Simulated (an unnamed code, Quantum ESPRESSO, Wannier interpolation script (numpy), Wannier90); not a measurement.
**TiAg: anisotropy of the anomalous Hall effect**

The moments of TiAg are set along different axes. Does the Hall vector follow them, and does its size change?

Program: the unnamed code. Level of theory: PBEsol, plane waves, spinors with spin–orbit coupling; Wannier interpolation. Results are calculated unless marked as measured.

### Step 1. The structure

Symmetry: P4/mmm, No. 123, tetragonal system. The conventional cell has a = 2.902 Å, b = 2.902 Å, c = 4.077 Å, α = 90.00°, β = 90.00°, γ = 90.00°. Nearest to Ti lie 8 Ag at 2.89 Å and 4 Ti at 2.90 Å. Nearest to Ag lie 8 Ti at 2.89 Å and 4 Ag at 2.90 Å. Farther neighbours are not listed.

The cell is taken from the Crystallography Open Database. 

### Step 2. The state with spin–orbit coupling, the unnamed code

Without spin–orbit coupling the anomalous Hall conductivity of a collinear magnet vanishes, so the run uses two-component states. It also sets the energy scale for the windows of the Wannier step. With the coupling on, the direction of the moments lowers the symmetry and decides which components may be finite. A path through the zone is solved too, as a test for the model.

Starting order: parallel moments, majority spin along (0.00, 0.00, 1.00).

input.yaml

```yaml
crystal:
  lattice:
    - [2.902, 0.0, 0.0]
    - [0.0, 2.902, 0.0]
    - [0.0, 0.0, 4.077]
  atoms:
    - { symbol: Ti, position: [0.5, 0.5, 0.5], spin: 1.0, spin_axis: [0.0, 0.0, 1.0] }
    - { symbol: Ag, position: [0.0, 0.0, 0.0] }
kpoints:
  mp_grid: { grid: [7, 7, 5] }
  band_path:
    path:
      - [0.0, 0.0, 0.0]
      - [0.0, 0.5, 0.0]
      - [0.5, 0.5, 0.0]
      - [0.0, 0.0, 0.0]
      - [0.0, 0.0, 0.5]
      - [0.0, 0.5, 0.5]
    npoints: 15
scf:
  occupations: { method: fermi_dirac, width: 0.05 }
  n_extra_bands: 23
  max_iter: 120
hamiltonian:
  xc: pbesol
  pseudopotentials: { kind: nc_fr }
magnetization:
  noncollinear: true
  spin_orbit: true
basis:
  ecutwfc: 910.0
output:
  write_bands: true
  eigenvalues: true
checkpoint:
  write: ck
```

Launch:

```bash
$ dft run input.yaml --threads 2 --pin off --max-ram 6144MiB --backend cpu --events-out ev --progress --plain --runs-dir out
```

Numbers of over 12 decimals in the logs are rounded to 6 here.

Log:

```text
Warning: basis.ecutwfc = 910 eV is below the records' recommended 1142.878222 eV, and the density's cutoff is lower with it unless basis.ecutrho_ratio is high enough to keep the records' density cutoff: compare with a run at a higher cutoff
scf.n_extra_bands = 23 over 31 filled bands (N_el = 31.0): the run solves 54 bands
Engine: dft, aarch64-unknown-linux-gnu
Pseudopotentials: kind: nc_fr
[...]
k-point 0: bands = [... 27 lower, 11.7236, 14.4008, 15.0964, 15.6418, 15.7745, 17.3081, 17.4839, 17.5218, ... 19 higher]
  k-point 1: bands = [... 27 lower, 11.7340, 14.2891, 14.2964, 14.7782, 15.5445, 16.5457, 17.0371, 17.2593, ... 19 higher]
  k-point 2: bands = [... 27 lower, 11.7509, 12.2524, 12.5734, 14.1268, 15.3885, 16.0342, 16.6898, 16.9165, ... 19 higher]
  k-point 29: bands = [... 27 lower, 13.9664, 14.1217, 14.4982, 14.6465, 15.0620, 16.9607, 17.6690, 18.0155, ... 19 higher]
[key lines of the parts left out:]
SCF converged after 16 iterations
Magnetization: |M| = 1.0319 μB,  M = (+0.0000, -0.0000, +1.0319) μB
Free energy (F): -5827.852457 eV
Fermi energy:    15.475568 eV
```

Wall time 44 s (2 threads of Arm Neoverse V2, shared host); peak memory 0.63 GiB; 87 s of CPU time.

Read from the output:

```
Fermi energy  : 15.48 eV
magnetization : 1.032 μB
```

The run ends ferromagnetic, in the typed pattern.

The cutoff lies under the one recommended for these potentials, to save time; total energies need not be converged at it.

### Step 3. The Wannier set

Hall sums need up to millions of k-points, far too many to solve directly. Wannier functions carry the Hamiltonian from a coarse mesh to any point. States in the frozen window are kept exactly on the mesh, and the wide outer window gives the s and p orbitals states to project on.

Trial orbitals: Ti 4s, Ti 4p, Ti 3d, Ag 5s, Ag 5p and Ag 4d (36 spinor functions). The windows are counted from the Fermi energy of the run before: outer to 37.4 eV above it, frozen to 3.0 eV.

input.yaml, the sections that differ from step 2:

```yaml
kpoints:
  mp_grid: { grid: [7, 7, 5] }
checkpoint:
  read: ck
  post_process_only: true
output:
  wannier:
    kmesh: [5, 5, 4]
    projections:
      - { species: Ti, l: s, shell: 4 }
      - { species: Ti, l: p, shell: 4 }
      - { species: Ti, l: d, shell: 3 }
      - { species: Ag, l: s, shell: 5 }
      - { species: Ag, l: p, shell: 5 }
      - { species: Ag, l: d, shell: 4 }
    seedname: w
    disentanglement: { window: [7.86, 52.86], frozen_window: [7.86, 18.48] }
# crystal, scf, hamiltonian, magnetization, basis: as in step 2
```

Log:

```text
[...]
Ti: the file doesn't list 4p, so it is added from the neutral free atom
Ag: the file doesn't list 5p, so it is added from the neutral free atom
[...]
Crystal: 2 atoms, lattice volume = 34.335 Å³
Basis set: ecut = 910 eV, 2141 PW (Γ)
Bands: 54, of which v1, the nominal top of the filled ones, is band 31 counted from 1 (30 counted from 0)
Symmetry: 8 space group operations + 8 with time reversal
[...]
--- Band table (eV; the first three rows and the last of 30) ---
  k-point 0: bands = [... 27 lower, 11.7236, 14.4008, 15.0964, 15.6418, 15.7745, 17.3081, 17.4839, 17.5218, ... 19 higher]
  k-point 1: bands = [... 27 lower, 11.7340, 14.2891, 14.2964, 14.7782, 15.5445, 16.5457, 17.0371, 17.2593, ... 19 higher]
  k-point 2: bands = [... 27 lower, 11.7509, 12.2524, 12.5734, 14.1268, 15.3885, 16.0342, 16.6898, 16.9165, ... 19 higher]
  k-point 29: bands = [... 27 lower, 13.9664, 14.1217, 14.4982, 14.6465, 15.0620, 16.9607, 17.6690, 18.0155, ... 19 higher]
[key lines of the parts left out:]
Magnetization: |M| = 1.0319 μB,  M = (-0.0000, -0.0000, +1.0319) μB
Free energy (F): -5827.852457 eV
Fermi energy:    15.475568 eV
```

It took 1.7 min on 2 threads; peak memory 1.3 GiB; 3.3 min of CPU time.

The run warns that some states missed the solver's threshold; the test on the path below shows whether that reached the model.

The run wrote the overlaps, projections and energies for the next step.

### Step 4. Interpolation on dense meshes

Now the model is summed over the zone. Several meshes show the convergence; the finer ones use the symmetry of the state to skip equivalent points.

A script picks the subspace from the projections, lowers the spread by a short descent, and takes spin and orbital operators from the orthonormalised projections. Pairs of states closer than 0.02 eV are damped in the spin and orbital sums (the key broadening serves the optics alone). Meshes are rounded to multiples of the Wannier mesh, and the results are averaged over the point group, which imposes its zeros and equalities. The tops of the windows are set anew from the energies on the Wannier mesh. The key l_leaves_out drops the listed p shells from the orbital operator. Vectors are given as (σ_yz, σ_zx, σ_xy). The axis is that of the majority spin, which the programs print as a positive magnetization (up less down electrons); the magnetic moment of electrons points against their spin, so papers that count along it give the other sign.

berry.in

```
seed = w
model = projections
fermi_energy = 15.47557
temperature = 300
threads = 2
electrons = 15
moments = -0.000 -0.000 0.671  -0.000 -0.000 0.073
meshes = 20 20 16  45 45 36  70 70 56
reduce_mesh = true
outer_window = 7.86 52.59
frozen_window = 7.86 18.48
subspace_iterations = 15
spread_steps = 150
start = atomic
l_leaves_out = 2 5  # p shells of the metals
broadening = 0.2
plane = -0.0 -0.5 -0.5  0 1 0  0 0 1
plane_points = 61
node_window = 0.2
node_mesh = 14
tight_binding_limit = true
bands_file = bands.tsv
path = 0 0 0  0 0.5 0  0.5 0.5 0  0 0 0  0 0 0.5  0 0.5 0.5
check_window = 1.5
```

Launch:

```bash
$ python berry.py berry.in
```

Log:

```text
Wannier interpolation of Berry-phase quantities

 bands 88, functions 36, k-points 100 (5 5 4), neighbours 6
 states in the outer window: 61 to 71; frozen: 19 to 24
 subspace: Omega_I = 28.6031 A^2 after 15 iterations; least singular value of the projections 5.51e-02; spread descent 45 steps; share on the trial orbitals 0.9896
 total spread 46.5521 A^2
   n      centre (A)                     spread (A^2)
   1    1.4510    1.4510    2.0385     1.8122
   2    1.4510    1.4510    2.0385     1.8155
   3    1.4510    1.4510    2.0385     2.1777
   4    1.4510    1.4510    2.0385     2.1864
   5    1.4510    1.4510    2.0385     2.2052
   6    1.4510    1.4510    2.0385     2.2249
[...]
sums are averaged over 16 operations of the point group (8 with time reversal)
 Fermi level of the model for 15 electrons at 300 K: 15.5378 eV (+62 meV from the typed one)

 bands on the path within 1.5 eV of the Fermi level: miss against the run's own, r.m.s. 14.9 meV, largest 110 meV (931 levels)
 model ready after 14 s

 anomalous Hall conductivity at the Fermi level (S/cm)
   mesh            T = 0: yz          zx          xy    |  T: yz          zx          xy       seconds   points summed
   20   20   16          0.0         0.0       129.1  |         0.0         0.0        55.1       7.9      6400
   45   45   36          0.0         0.0        34.8  |         0.0         0.0       -14.1       9.3      7500
   70   70   56          0.0         0.0       -12.5  |         0.0         0.0        -3.6      34.7     28800
 mesh 20 20 16: spin Hall z:xy x:yz y:zx      20.6     308.6     166.3; orbital    2477.6    2192.2    2053.2; Nernst   0.000   0.000   0.551
 mesh 45 45 36: spin Hall z:xy x:yz y:zx      -1.1     291.9     242.0; orbital    2495.0    2189.0    2085.2; Nernst   0.000   0.000   0.325
 mesh 70 70 56: spin Hall z:xy x:yz y:zx      -9.4     289.5     211.6; orbital    2493.0    2194.3    2085.2; Nernst   0.000   0.000   0.229
 without the off-diagonal position elements, mesh 45 45 36, at T:         0.0         0.0       -13.4
 largest part removed by the averaging on the shifted mesh 20 20 16 (noise of model and mesh): ahc 7, shc 82, ohc 67

 at the Fermi level, T = 300 K: states below 15.001, density of states 2.062 /eV a cell
 anomalous Nernst conductivity yz zx xy (A/(m K)):     0.000     0.000     0.229
 plasma energies xx yy zz (eV):    5.428    5.428    5.068
 spin moment of the model (muB):    0.000    0.000    0.948
 orbital moment about the atoms (muB):   0.0000   0.0000  -0.0121
 spin Hall conductivity ((hbar/e) S/cm); rows current, columns field
   x         0.0        0.0        0.0
             0.0        0.0      289.5
             0.0     -211.6        0.0
   y         0.0        0.0     -289.5
             0.0        0.0        0.0
           211.6        0.0        0.0
   z         0.0       -9.4        0.0
             9.4        0.0        0.0
             0.0        0.0        0.0
 orbital (atom-centred) Hall conductivity ((hbar/e) S/cm); rows current, columns field
   x         0.0        0.0        0.0
             0.0        0.0     2194.3
             0.0    -2085.2        0.0
   y         0.0        0.0    -2194.3
             0.0        0.0        0.0
          2085.2        0.0        0.0
   z         0.0     2493.0        0.0
         -2493.0        0.0        0.0
             0.0        0.0        0.0
[...]
curvature map on 61 x 61 points: largest |Omega| x y z (A^2)        0.0       45.9       11.9

 touching points of neighbouring bands within 0.2 eV: 40 found (11 s; the search isn't exhaustive)
    k (fractional)              lower band  E-EF (eV)  Chern number
   0.0129   0.0129   0.0777       15       0.091 line or unresolved
  -0.2642  -0.2862   0.0000       13       0.150 line or unresolved
  -0.0377  -0.0377  -0.0740       15       0.117 line or unresolved
  -0.2396  -0.2417  -0.1839       14      -0.083 line or unresolved
   0.2522   0.3093   0.0000       13       0.133 line or unresolved
   0.3093   0.2522   0.0000       13       0.133 line or unresolved
   0.1583  -0.4136  -0.5000       15      -0.101 line or unresolved
  -0.4136   0.1583  -0.5000       15      -0.101 line or unresolved
  -0.1860  -0.4023   0.0001       16       0.180 line or unresolved
  -0.4023  -0.1860   0.0001       16       0.180 line or unresolved
  -0.4265   0.1673   0.0000       15      -0.080 line or unresolved
   0.1673  -0.4265   0.0000       15      -0.080 line or unresolved
  -0.4164   0.1628   0.0000       16       0.022 line or unresolved
   0.1628  -0.4164   0.0000       16       0.022 line or unresolved
  -0.0272   0.0272  -0.0760       15       0.103 line or unresolved
   0.0271  -0.0271  -0.0760       15       0.103 line or unresolved
   0.4209   0.1795   0.0000       15      -0.010 line or unresolved
   0.1795   0.4209   0.0000       15      -0.010 line or unresolved
   0.2522  -0.3092   0.0000       13       0.133 line or unresolved
  -0.3092   0.2522   0.0000       13       0.133 line or unresolved
  -0.4267  -0.1668   0.0000       15      -0.083 line or unresolved
  -0.1668  -0.4267   0.0000       15      -0.083 line or unresolved
   0.0278   0.0278  -0.0759       15       0.103 line or unresolved
  -0.0342  -0.0342   0.0748       15       0.112 line or unresolved
   0.4022   0.1862  -0.0052       16       0.181 line or unresolved
   0.1862   0.4022  -0.0052       16       0.181 line or unresolved
  -0.2424  -0.2390  -0.1839       14      -0.083 line or unresolved
  -0.1880   0.4162  -0.0991       15       0.046 line or unresolved
   0.4162  -0.1880  -0.0991       15       0.046 line or unresolved
   0.3032  -0.2543   0.0000       13       0.137 line or unresolved
  -0.2543   0.3032   0.0000       13       0.137 line or unresolved
  -0.1939  -0.2049   0.0000       14       0.039 line or unresolved
  -0.3135  -0.2514   0.0000       13       0.132 line or unresolved
  -0.2514  -0.3135   0.0000       13       0.132 line or unresolved
  -0.1259   0.2186   0.0000       14      -0.026 line or unresolved
   0.2186  -0.1259   0.0000       14      -0.026 line or unresolved
  -0.2274  -0.2542   0.1839       14      -0.086 line or unresolved
   0.2549   0.2267   0.1839       14      -0.086 line or unresolved
   0.2267   0.2549   0.1839       14      -0.086 line or unresolved
   0.2376  -0.2437   0.1839       14      -0.083 line or unresolved

 done after 89 s
```

Run time: 89 s. Hardware: 2 threads; peak memory 0.43 GiB.

Counting electrons on the dense mesh moves the Fermi energy by +62 meV from the typed one; the mesh and smearing of the self-consistent run and the miss of the model all enter. All sums of the script use the moved value.

The model follows the run's bands within 1.5 eV of the Fermi energy to 15 meV r.m.s. and 110 meV at worst, inside the 50 and 400 meV that were set as limits.

On the meshes from coarse to fine the Hall conductivity along the spin axis at 300 K reads 55, -14 and -4 S/cm. The value is small, and the last step changes it by about 11.

On the meshes from coarse to fine the spin Hall component z:xy at 300 K reads 21, -1 and -9 (hbar/e) S/cm. The value is small, and the last step changes it by about 8.

T = 300 K, mesh [70, 70, 56]. The anomalous Hall conductivity, xy by shift of the Fermi energy, zero at the neutral filling:

```csv
shift of the Fermi energy (eV),"anomalous Hall conductivity, xy (S/cm)"
-1.50,-117
-1.40,-259
-1.30,-504
-1.20,-863
-1.10,-1034
-1.00,232
-0.90,892
-0.80,842
-0.65,108
-0.55,40.3
-0.45,73.2
-0.35,-27.3
-0.25,-26.4
-0.15,-20.5
-0.05,13.4
0.00,-3.6
0.05,-9.4
0.15,-4.5
0.25,23.2
0.35,88.3
0.45,106
0.55,127
0.65,126
0.80,-106
0.90,-151
1.00,-36.4
1.10,-18.9
1.20,74.5
1.30,62.4
1.40,229
1.50,47.1
```

T = 300 K, mesh [70, 70, 56]. Table of spin Hall conductivity, z:xy by shift of the Fermi energy, zero at the neutral filling:

shift of the Fermi energy (eV), spin Hall conductivity, z:xy ((hbar/e) S/cm) and a bar from the least value:
```
    -1.50         81 ########
    -1.35        155 ############
    -1.20        439 ##########################
    -1.05        454 ###########################
    -0.95        430 ##########################
    -0.80        510 ##############################
    -0.65        202 ##############
    -0.50        174 #############
    -0.35         94 #########
    -0.20         37 ######
    -0.05          6 ####
     0.00         -9 ###
     0.05        -23 ###
     0.20        -39 ##
     0.35        -22 ###
     0.50        -27 ##
     0.65        -28 ##
     0.80         11 ####
     0.95        -18 ###
     1.05        -68 
     1.20        -75 
     1.35        -23 ###
     1.50         -6 ####
```

### Step 5. The state with spin–orbit coupling, the unnamed code

The moments are set along another axis, and the chain is run anew.

Starting order: parallel moments, majority spin along (1.00, 0.00, 0.00).

input.yaml, the sections that differ from step 3:

```yaml
crystal:
  lattice:
    - [2.902, 0.0, 0.0]
    - [0.0, 2.902, 0.0]
    - [0.0, 0.0, 4.077]
  atoms:
    - { symbol: Ti, position: [0.5, 0.5, 0.5], spin: 1.0, spin_axis: [1.0, 0.0, 0.0] }
    - { symbol: Ag, position: [0.0, 0.0, 0.0] }
kpoints:
  mp_grid: { grid: [7, 7, 5] }
  band_path:
    path:
      - [0.0, 0.0, 0.0]
      - [0.0, 0.5, 0.0]
      - [0.5, 0.5, 0.0]
      - [0.0, 0.0, 0.0]
      - [0.0, 0.0, 0.5]
      - [0.0, 0.5, 0.5]
    npoints: 15
output:
  write_bands: true
  eigenvalues: true
checkpoint:
  write: ck
# scf, hamiltonian, magnetization, basis: as in step 3
```

Launch:

```bash
$ dft run input.yaml --threads 2 --pin off --max-ram 6144MiB --backend cpu --events-out ev --progress --plain --runs-dir out
```

Log:

```text
[...]
Crystal: 2 atoms, lattice volume = 34.335 Å³
Basis set: ecut = 910 eV, 2141 PW (Γ)
Bands: 54, of which v1, the nominal top of the filled ones, is band 31 counted from 1 (30 counted from 0)
Symmetry: 4 space group operations + 4 with time reversal
[...]
k-points: 48 of 245 (time reversal used)
[...]
k-point 0: bands = [... 27 lower, 11.7241, 14.4006, 15.0962, 15.6426, 15.7753, 17.3077, 17.5019, 17.5019, ... 19 higher]
  k-point 1: bands = [... 27 lower, 11.7348, 14.2889, 14.2962, 14.7788, 15.5454, 16.5451, 17.0394, 17.2740, ... 19 higher]
  k-point 2: bands = [... 27 lower, 11.7520, 12.2520, 12.5739, 14.1265, 15.3894, 16.0338, 16.6925, 16.9300, ... 19 higher]
  k-point 47: bands = [... 27 lower, 13.9713, 14.1179, 14.4927, 14.6536, 15.0613, 16.9606, 17.6699, 18.0154, ... 19 higher]
[key lines of the parts left out:]
SCF converged after 16 iterations
Magnetization: |M| = 1.0337 μB,  M = (+1.0337, -0.0000, -0.0000) μB
Free energy (F): -5827.852494 eV
Fermi energy:    15.476791 eV
```

Wall time 56 s (2 threads); peak memory 0.63 GiB.

Read from the output:

```
Fermi energy  : 15.48 eV
magnetization : 1.034 μB
```

The run ends ferromagnetic, in the typed pattern.

### Step 6. Wannier functions

The Wannier step is made anew for this run.

Trial orbitals: Ti 4s, Ti 4p, Ti 3d, Ag 5s, Ag 5p and Ag 4d (36 spinor functions). The windows are counted from the Fermi energy of the run before: outer to 37.4 eV above it, frozen to 3.0 eV.

input.yaml, the sections that differ from step 5:

```yaml
kpoints:
  mp_grid: { grid: [7, 7, 5] }
checkpoint:
  read: ck
  post_process_only: true
output:
  wannier:
    kmesh: [5, 5, 4]
    projections:
      - { species: Ti, l: s, shell: 4 }
      - { species: Ti, l: p, shell: 4 }
      - { species: Ti, l: d, shell: 3 }
      - { species: Ag, l: s, shell: 5 }
      - { species: Ag, l: p, shell: 5 }
      - { species: Ag, l: d, shell: 4 }
    seedname: w
    disentanglement: { window: [7.86, 52.86], frozen_window: [7.86, 18.48] }
# crystal, scf, hamiltonian, magnetization, basis: as in step 5
```

Log:

```text
[...]
Ti: the file doesn't list 4p, so it is added from the neutral free atom
Ag: the file doesn't list 5p, so it is added from the neutral free atom
[...]
Crystal: 2 atoms, lattice volume = 34.335 Å³
Basis set: ecut = 910 eV, 2141 PW (Γ)
Bands: 54, of which v1, the nominal top of the filled ones, is band 31 counted from 1 (30 counted from 0)
Symmetry: 4 space group operations + 4 with time reversal
[...]
--- Band table (eV; the first three rows and the last of 48) ---
  k-point 0: bands = [... 27 lower, 11.7241, 14.4006, 15.0962, 15.6426, 15.7753, 17.3077, 17.5019, 17.5019, ... 19 higher]
  k-point 1: bands = [... 27 lower, 11.7348, 14.2889, 14.2962, 14.7788, 15.5454, 16.5451, 17.0394, 17.2740, ... 19 higher]
  k-point 2: bands = [... 27 lower, 11.7520, 12.2520, 12.5739, 14.1265, 15.3894, 16.0338, 16.6925, 16.9300, ... 19 higher]
  k-point 47: bands = [... 27 lower, 13.9713, 14.1179, 14.4927, 14.6536, 15.0613, 16.9606, 17.6699, 18.0154, ... 19 higher]
[key lines of the parts left out:]
Magnetization: |M| = 1.0337 μB,  M = (+1.0337, -0.0000, -0.0000) μB
Free energy (F): -5827.852494 eV
Fermi energy:    15.476791 eV
```

It took 2.3 min on 2 threads; peak memory 1.3 GiB.

The run warns that some states missed the solver's threshold; the test on the path below shows whether that reached the model.

The run wrote the overlaps, projections and energies for the next step.

(Continued in part 2 of 2.)

[Logs and program files are shortened in this print: banners, set-up blocks, solver, clock and traceback lines can be left out without a mark of their own.]

[Logs are printed without paths, hosts, clocks, repeated set-up lines and the standing remarks that a program may print on its own settings, such as how far it seeks lower states.]

[Hosts, paths, dates, database ids (printed as entryN), source tags and the programs' standing remarks are cut or masked in the printed files.]

[Where a cell is said to come from a database of computed structures, the database is the Materials Project.]

[Lattice constants of own cells that a recipe calls measured were typed without a cited source.]

[This study's Quantum ESPRESSO runs used version 7.5.]
